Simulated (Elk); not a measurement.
**Electronic structure of magnetic EuZn2Sb2**

How do the spin channels of EuZn2Sb2 fill?

Program: Elk 11.2.3 (patched build). Level of theory: PBE; all-electron APW+lo, Dirac cores, scalar-relativistic bands. Results are calculated unless marked as measured.

**1. The structure**

It takes space group P-3m1 (No. 164, trigonal). Conventional cell: a = 4.511 Å, b = 4.511 Å, c = 7.523 Å, α = 90.00°, β = 90.00°, γ = 120.00°. Eu has 6 Sb at 3.29 Å nearest. Nearest to Zn lie 4 Sb at 2.70 to 2.79 Å. Nearest to Sb lie 4 Zn at 2.70 to 2.79 Å and 3 Eu at 3.29 Å. Farther neighbours are not listed.

The cell comes from a database of computed structures and need not be the stable phase.

**2. Ground-state run**

Bands and densities of states are read from a converged potential, so the magnetic state comes first.

This is the lowest of the starts that converged (ferro +).

The last three numbers of an atom's line are a seed field in its sphere. It points against the wanted moment and shrinks by the factor reducebf each loop.

Input file elk.in:

```
tasks
  0
  33
  73

xctype
  20

reducebf
  0.6

epsengy
  1e-05

maxscl
  100

rgkmax
  7.0

nempty
  12

swidth
  0.003

lmaxi
  3

spinpol
  .true.

sppath
  './'

avec
  8.52429992479 0.00000000000 0.00000000000
  -4.26214996249 7.38226028448 0.00000000000
  0.00000000000 0.00000000000 14.21555198336

atoms
  3
  'Eu.in'
  1
  0.0000000000 0.0000000000 0.0000000000   0.000000 0.000000 -0.500000
  'Zn.in'
  2
  0.6666666700 0.3333333300 0.3615029900   0.000000 0.000000 0.000000
  0.3333333300 0.6666666700 0.6384970100   0.000000 0.000000 0.000000
  'Sb.in'
  2
  0.6666666700 0.3333333300 0.7325743300   0.000000 0.000000 0.000000
  0.3333333300 0.6666666700 0.2674256700   0.000000 0.000000 0.000000

ngridk
  6 6 6

plot3d
  0 0 0
  1 0 0
  0 1 0
  0 0 1
  23 23 38
```

Launch:

```sh
$ OMP_NUM_THREADS=2 elk
```

Numbers of over 12 decimals in the logs are rounded to 6 here.

The log of the run:

```text
Warning(gndstate): core states of species 3 leak from the muffin-tin :   0.7959045239E-03

--- INFO.OUT ---
┌─────────────────────────┐
│ Elk code version 11.2.3 │
└─────────────────────────┘

All units are atomic (Hartree, Bohr, etc.)

┌─────────────────────────────────────────────────┐
│ Ground-state run starting from atomic densities │
└─────────────────────────────────────────────────┘

Lattice vectors :
   8.524299925       0.000000000       0.000000000
  -4.262149962       7.382260284       0.000000000
   0.000000000       0.000000000       14.21555198

Species : 1 (Eu)
 parameters loaded from : Eu.in
 name : europium
 nuclear charge    :   -63.00000000
 electronic charge :    63.00000000
 atomic mass :    277013.4259
 muffin-tin radius :    2.800000000
 number of radial points in muffin-tin :   1393
 inner part over the whole radius :   0.9899008687E-02
 number on inner part of muffin-tin    :    997
 approximate nuclear radius :   0.9548609764E-04
 number of mesh points to nuclear radius :    510
 atomic positions (lattice), magnetic fields (Cartesian) :
  1 :   0.00000000  0.00000000  0.00000000    0.00000000  0.00000000 -0.50000000

Species : 2 (Zn)
 parameters loaded from : Zn.in
 name : zinc
 nuclear charge    :   -30.00000000
 electronic charge :    30.00000000
 atomic mass :    119233.3130
 muffin-tin radius :    2.400000000
 number of radial points in muffin-tin :    993
 inner part over the whole radius :   0.9843840322E-02
 number on inner part of muffin-tin    :    701
 approximate nuclear radius :   0.7484757725E-04
 number of mesh points to nuclear radius :    337
 atomic positions (lattice), magnetic fields (Cartesian) :
  1 :  -0.33333333  0.33333333  0.36150299    0.00000000  0.00000000  0.00000000
  2 :   0.33333333 -0.33333333 -0.36150299    0.00000000  0.00000000  0.00000000

Species : 3 (Sb)
 parameters loaded from : Sb.in
 name : antimony
 nuclear charge    :   -51.00000000
 electronic charge :    51.00000000
 atomic mass :    221954.9021
 muffin-tin radius :    2.600000000
 number of radial points in muffin-tin :   1193
 inner part over the whole radius :   0.9886087340E-02
 number on inner part of muffin-tin    :    850
 approximate nuclear radius :   0.8886795689E-04
 number of mesh points to nuclear radius :    429
 atomic positions (lattice), magnetic fields (Cartesian) :
  1 :  -0.33333333  0.33333333 -0.26742567    0.00000000  0.00000000  0.00000000
  2 :   0.33333333 -0.33333333  0.26742567    0.00000000  0.00000000  0.00000000

Total number of atoms per unit cell :    5
Total muffin-tin volume :    355.0083474
 ratio of muffin-tin to unit cell volume :   0.3968503446

Spin treatment :
 spin-polarised
 global magnetic field (Cartesian) :    0.000000000       0.000000000       0.000000000
 collinear magnetisation in z-direction

Number of Bravais lattice symmetries :   24
Number of crystal symmetries         :   12
Crystal has inversion symmetry
Real symmetric eigensolver will be used

k-point grid :      6     6     6
k-point offset :    0.000000000       0.000000000       0.000000000
k-point set is reduced with full crystal symmetry group
Total number of k-points :       34

Muffin-tin radius times maximum |G+k| :    7.000000000
 using average radius
Maximum |G+k| for APW functions       :    2.734375000
Maximum (1/2)|G+k|²                   :    3.738403320
Maximum |G| for potential and density :    12.00000000
Constant for pseudocharge density :    8
 order of it for each species :   15  15  15
 order of it for pair densities of each species (exact exchange by exxq0 0: 15) :   12   8  10
Radial integration step length :    1

G-vector grid sizes :     35    35    56
Number of G-vectors :    26095

Maximum angular momentum used for
 APW functions            :    8
 outer part of muffin-tin :    6
 inner part of muffin-tin :    3

Number of empty states         :     60
Total number of valence states :    204
Total number of core states    :    142

Third-order local-orbitals added for an l without core states : T
Total number of local-orbitals :    108

Exchange-correlation functional :     20     0     0
 Perdew-Burke-Ernzerhof, Phys. Rev. Lett. 77, 3865 (1996)
 gradient requirement :    1
 generalised gradient approximation (GGA)

Smearing type :    3
 Fermi-Dirac
Smearing width :   0.3000000000E-02
Effective electronic temperature (K) :    947.3250744

Mixing type :    3
 Broyden mixing, J. Phys. A: Math. Gen. 17, L317 (1984)

Kohn-Sham potential initialised from atomic data

┌──────────────────────────────┐
│ Self-consistent loop started │
└──────────────────────────────┘

┌─────────────────┐
│ Loop number : 1 │
└─────────────────┘

Energies :
 Fermi                       :     0.136396
 sum of occupied eigenvalues :     -16612.875990619
 electron kinetic            :      29124.479383271
 core electron kinetic       :      28236.142107623
 Coulomb                     :     -55809.959750829
 Coulomb potential           :     -44811.691364187
 nuclear-nuclear             :     -2637.5295104552
 electron-nuclear            :     -61586.964422475
 Hartree                     :      8414.5341821013
 Madelung                    :     -33404.114068735
 xc potential                :     -925.19516814423
 xc effective B-field        :    -0.484911
 external B-field            :      0.000000
 exchange                    :     -715.13897732726
 correlation                 :     -11.970369116174
 electron entropic           :    -0.64418123158545E-02
 total energy                :     -27412.596155814
 (external B-field energy excluded from total)

Density of states at Fermi energy :    196.3828788
 (states/Hartree/unit cell)

Estimated indirect band gap :   0.1530513970E-02
 from k-point 30 to k-point 19
Estimated direct band gap   :   0.2624583000E-02
 at k-point 30

Charges :
 core                        :    142.0000000
 valence                     :    83.00000000
 interstitial                :    8.421515584
 muffin-tins (core leakage)
  species : 1 (Eu)
   atom 1                    :    60.50430996     (  0.1912577207E-04)
  species : 2 (Zn)
   atom 1                    :    28.72320626     (  0.8449591560E-04)
   atom 2                    :    28.72320626     (  0.8449591560E-04)
  species : 3 (Sb)
   atom 1                    :    49.31388097     (  0.8080728275E-03)
   atom 2                    :    49.31388097     (  0.8080728275E-03)
 total in muffin-tins        :    216.5784844
 total calculated charge     :    224.9975453
 total charge                :    225.0000000
 error                       :   0.2454723532E-02

Moments :
 interstitial                :   0.2771196014
 muffin-tins
  species : 1 (Eu)
   atom 1                    :    6.182517512
  species : 2 (Zn)
   atom 1                    :   0.9191002132E-02
   atom 2                    :   0.9191002132E-02
  species : 3 (Sb)
   atom 1                    :  -0.4713879397E-02
   atom 2                    :  -0.4713879397E-02
 total in muffin-tins        :    6.191471758
 total moment                :    6.468591359

[... earlier loops left out ...]

┌──────────────────┐
│ Loop number : 24 │
└──────────────────┘

Energies :
 Fermi                       :     0.210409
 sum of occupied eigenvalues :     -16594.249321550
 electron kinetic            :      29141.769261665
 core electron kinetic       :      28235.634904948
 Coulomb                     :     -55825.286779630
 Coulomb potential           :     -44785.438823889
 nuclear-nuclear             :     -2637.5295104552
 electron-nuclear            :     -61643.712162007
 Hartree                     :      8455.9548928317
 Madelung                    :     -33432.567367686
 xc potential                :     -949.98123091432
 xc effective B-field        :    -0.598528
 external B-field            :      0.000000
 exchange                    :     -716.55474597507
 correlation                 :     -11.979919382397
 electron entropic           :    -0.14406283180263E-02
 total energy                :     -27412.053623951
 (external B-field energy excluded from total)

Density of states at Fermi energy :    35.67705559
 (states/Hartree/unit cell)

Estimated indirect band gap :   0.2456820146E-02
 from k-point 1 to k-point 4
Estimated direct band gap   :   0.8169518922E-02
 at k-point 8

Charges :
 core                        :    142.0000000
 valence                     :    83.00000000
 interstitial                :    7.874248456
 muffin-tins (core leakage)
  species : 1 (Eu)
   atom 1                    :    61.07257481     (  0.1824107689E-04)
  species : 2 (Zn)
   atom 1                    :    28.85958012     (  0.8069288617E-04)
   atom 2                    :    28.85958012     (  0.8069288617E-04)
  species : 3 (Sb)
   atom 1                    :    49.16700825     (  0.7959045239E-03)
   atom 2                    :    49.16700825     (  0.7959045239E-03)
 total in muffin-tins        :    217.1257515
 total calculated charge     :    224.9976655
 total charge                :    225.0000000
 error                       :   0.2334502632E-02

Moments :
 interstitial                :   0.1725230758
 muffin-tins
  species : 1 (Eu)
   atom 1                    :    6.842149463
  species : 2 (Zn)
   atom 1                    :  -0.5671008493E-02
   atom 2                    :  -0.5671008493E-02
  species : 3 (Sb)
   atom 1                    :  -0.3431112816E-01
   atom 2                    :  -0.3431112816E-01
 total in muffin-tins        :    6.762185190
 total moment                :    6.934708266

┌──────────────────────────────┐
│ Self-consistent loop stopped │
└──────────────────────────────┘

Warning : core states of species 3 leak from the muffin-tin :   0.7959045239E-03

Wrote STATE.OUT
```

Run time: 13 min. Hardware: 2 threads of Arm Neoverse V2, shared host; peak memory 0.43 GiB; 27 min of CPU time.

Spin moment in the muffin-tin sphere by atom:

```
atom  spin moment in the muffin-tin sphere (μB)
 Eu1                                       6.84
 Zn2                                      -0.01
 Zn3                                      -0.01
 Sb4                                      -0.03
 Sb5                                      -0.03
```

Read from the output:

- density of states at the Fermi level: 1.311 states/eV/cell
- moment between the spheres: 0.1725 μB
- magnetization: 6.935 μB
- final state: ferromagnetic

**3. Bands and density of states**

The potential is kept. Point names follow a standard table for this cell's lattice and can differ from other conventions. The density of states is interpolated from the levels on the mesh (so its value at the Fermi level can differ from the smeared one of the ground-state run), and the bands are solved anew along a path of special points.

Edit elk.in of step 2 so:

```diff
@@ -1,5 +1,5 @@
 tasks
-  0
-  33
-  73
+  10
+  20
+  15
 
@@ -44,3 +44,3 @@
   1
-  0.0000000000 0.0000000000 0.0000000000   0.000000 0.000000 -0.500000
+  0.0000000000 0.0000000000 0.0000000000   0.000000 0.000000 -0.000500
   'Zn.in'
@@ -57,7 +57,14 @@
 
-plot3d
-  0 0 0
-  1 0 0
-  0 1 0
-  0 0 1
-  23 23 38
+wplot
+  300 60 1
+  -0.35000 0.25000
+
+plot1d
+  7 84
+  0.00000000 0.00000000 0.00000000
+  0.50000000 0.00000000 0.00000000
+  0.33333333 0.33333333 0.00000000
+  0.00000000 0.00000000 0.00000000
+  0.00000000 0.00000000 0.50000000
+  0.50000000 0.00000000 0.50000000
+  0.33333333 0.33333333 0.50000000
```

Launch:

```sh
$ OMP_NUM_THREADS=2 elk
```

The log of the run:

```text
┌─────────────────────────────────┐
│ Elk code version 11.2.3 started │
└─────────────────────────────────┘

Info(readinput): the functional depends on the density's gradient
 muffin-tin radial points multiplied by    2.00000
 (not where nrmtscf is given)

┌───────────────────┐
│ Current task : 10 │
└───────────────────┘

Info(writedos):
 Total density of states written to TDOS.OUT

 Partial density of states written to PDOS_Sss_Aaaaa.OUT
 for all species and atoms

 Spin-quantisation axis :    0.000000000       0.000000000       1.000000000

 Eigenvalues of a random matrix symmetrised with the site
 symmetries in the Yₗₘ basis written to ELMIREP.OUT for all
 species and atoms. Degenerate eigenvalues correspond to
 irreducible representations of each site symmetry group

 Interstitial density of states written to IDOS.OUT

 Fermi energy is at zero in plots

 DOS units are states/Hartree/unit cell

┌───────────────────┐
│ Current task : 20 │
└───────────────────┘

Info(bandstr):
 Band structure plot written to BAND.OUT

 Fermi energy is at zero in plot

 Vertex location lines written to BANDLINES.OUT

┌───────────────────┐
│ Current task : 15 │
└───────────────────┘

Info(writelsj):
 muffin-tin L, S and J expectation values written to LSJ.OUT

┌──────────────────┐
│ Elk code stopped │
└──────────────────┘
```

Wall time 3.3 min (2 threads); peak memory 0.53 GiB; 6.2 min of CPU time.

The electronic bands at the labelled points (eV, zero at the Fermi level; # counts the bands kept):

```
          point  up #21  up #22  up #23  up #24  down #14  down #15  down #16  down #17
              Γ   -0.30    0.32    0.32    0.49     -0.50     -0.13     -0.13     -0.01
0.47 of the way   -0.39   -0.30   -0.30    0.50     -1.95     -1.02     -0.94      0.70
              M   -0.42   -0.39   -0.35   -0.19     -2.40     -2.22     -1.64      0.06
        halfway   -0.42   -0.42   -0.39    1.22     -2.60     -2.14     -1.92      1.42
              K   -0.42   -0.42   -0.39    2.08     -2.24     -2.24     -2.20      2.32
0.47 of the way   -0.41   -0.41   -0.31    1.14     -2.55     -1.70     -0.99      1.55
              Γ   -0.30    0.32    0.32    0.49     -0.50     -0.13     -0.13     -0.01
0.56 of the way   -0.39   -0.23   -0.03   -0.03     -1.35     -0.51     -0.51     -0.45
              A   -0.40   -0.39   -0.20   -0.20     -1.04     -0.94     -0.94     -0.40
0.53 of the way   -0.41   -0.40   -0.27    0.61     -2.11     -1.56     -1.04      0.79
              L   -0.41   -0.27   -0.25    0.18     -2.59     -1.25     -1.03      0.63
0.55 of the way   -0.41   -0.40   -0.35    0.71     -2.60     -2.09     -1.37      1.08
              H   -0.40   -0.40   -0.39    1.17     -2.99     -1.85     -1.85      1.48
```

The density of states has structure finer than the step of the table below, so its rows give means over 0.5 eV, whole bins alone (the curve runs from -9.52 to 6.75 eV). Peaks (eV: height): up -7.46: 36.8, -0.44: 36.8; down -7.46: 36.7, 4.24: 16.3; Eu1 f up -0.44: 35.4; Eu1 f down 4.24: 14.5; Zn2 d up -7.46: 17.5.

The density of states by energy, zero at the Fermi level; means over each step; 7 of 8 lines; values in states/eV/cell:

```
energy (eV)     up    down  Eu1 f up  Eu1 f down  Zn2 d up  Zn2 d down  Sb4 p up
       -8.0      0       0         0           0         0           0         0
       -7.5   17.4    17.4    6.1e-4      4.2e-4      8.25        8.23    0.0664
       -7.0   2.61    2.65    3.4e-4      2.3e-4      1.14        1.16   0.00664
       -6.5      0       0         0           0         0           0         0
       -6.0      0       0         0           0         0           0         0
       -5.5  0.540   0.402    3.6e-4      1.5e-4   0.00908     0.00656    0.0527
       -5.0   1.50    1.47   0.00250     0.00114    0.0377      0.0356     0.146
       -4.5   1.21    1.31   0.00414     0.00199    0.0297      0.0321     0.123
       -4.0  0.409   0.434   0.00239     0.00105   0.00829     0.00899    0.0446
       -3.5  0.668   0.507   0.00305      7.6e-4   0.00828     0.00652    0.0875
       -3.0   1.26    1.12   0.00648     0.00145    0.0136      0.0120     0.178
       -2.5   1.78    1.87    0.0167     0.00306    0.0198      0.0197     0.273
       -2.0   1.97    1.65    0.0465     0.00401    0.0320      0.0270     0.319
       -1.5   2.00    2.02     0.157     0.00878    0.0355      0.0380     0.336
       -1.0  0.663   0.994     0.163     0.00710    0.0113      0.0215    0.0986
       -0.5   13.4   0.219      12.8     0.00264   0.00797     0.00511    0.0461
        0.0  0.672  0.0448     0.453      3.9e-4   0.00409      6.5e-4    0.0282
        0.5  0.982   0.432    0.0455     0.00251    0.0100     0.00531    0.0337
        1.0   1.18    1.13    0.0326     0.00814   0.00987      0.0114    0.0373
        1.5   1.77    1.60    0.0370      0.0251    0.0132      0.0132    0.0608
        2.0   2.02    1.59    0.0258      0.0389    0.0169      0.0150    0.0742
        2.5   1.90    1.90    0.0221      0.0674    0.0160      0.0168    0.0703
        3.0   2.14    2.05    0.0183       0.165    0.0178      0.0176    0.0630
        3.5   2.82    2.83    0.0160       0.680    0.0200      0.0213    0.0824
        4.0   1.61    7.06    0.0108        5.17    0.0139      0.0197    0.0615
        4.5   1.43    9.04    0.0102        6.45    0.0123      0.0196    0.0543
        5.0   1.88    2.02    0.0133       0.438    0.0148      0.0126    0.0778
        5.5   1.87    2.21    0.0144       0.246    0.0187      0.0171    0.0861
        6.0   2.34    2.00    0.0179       0.120    0.0269      0.0175     0.123
```

**4. Results**

- state: ferromagnetic
- largest moment: 6.84 μB

**Reading.** Right at the Fermi level (the table gives means over its steps) the density of states is 0.20 states/eV a cell for spin up and 0.034 for spin down. Within the window shown, the centres of the Eu1 f states of the two spins lie 4.6 eV apart, a rough measure of the splitting of the spins. The state is the lowest of the starts that converged; no opposed start was among them. These are Kohn–Sham levels without spin–orbit coupling. The f shell is half filled, so the spin-only picture is fair. Without a U the functional spreads the 4f electrons too much, so the state and its energies are unreliable.

[Logs and program files are shortened in this print: banners, set-up blocks, solver, clock and traceback lines can be left out without a mark of their own.]

[Logs are printed without paths, hosts, clocks, repeated set-up lines and the standing remarks that a program may print on its own settings, such as how far it seeks lower states.]

[Hosts, paths, dates, database ids (printed as entryN), source tags and the programs' standing remarks are cut or masked in the printed files.]

[Where a cell is said to come from a database of computed structures, the database is the Materials Project.]
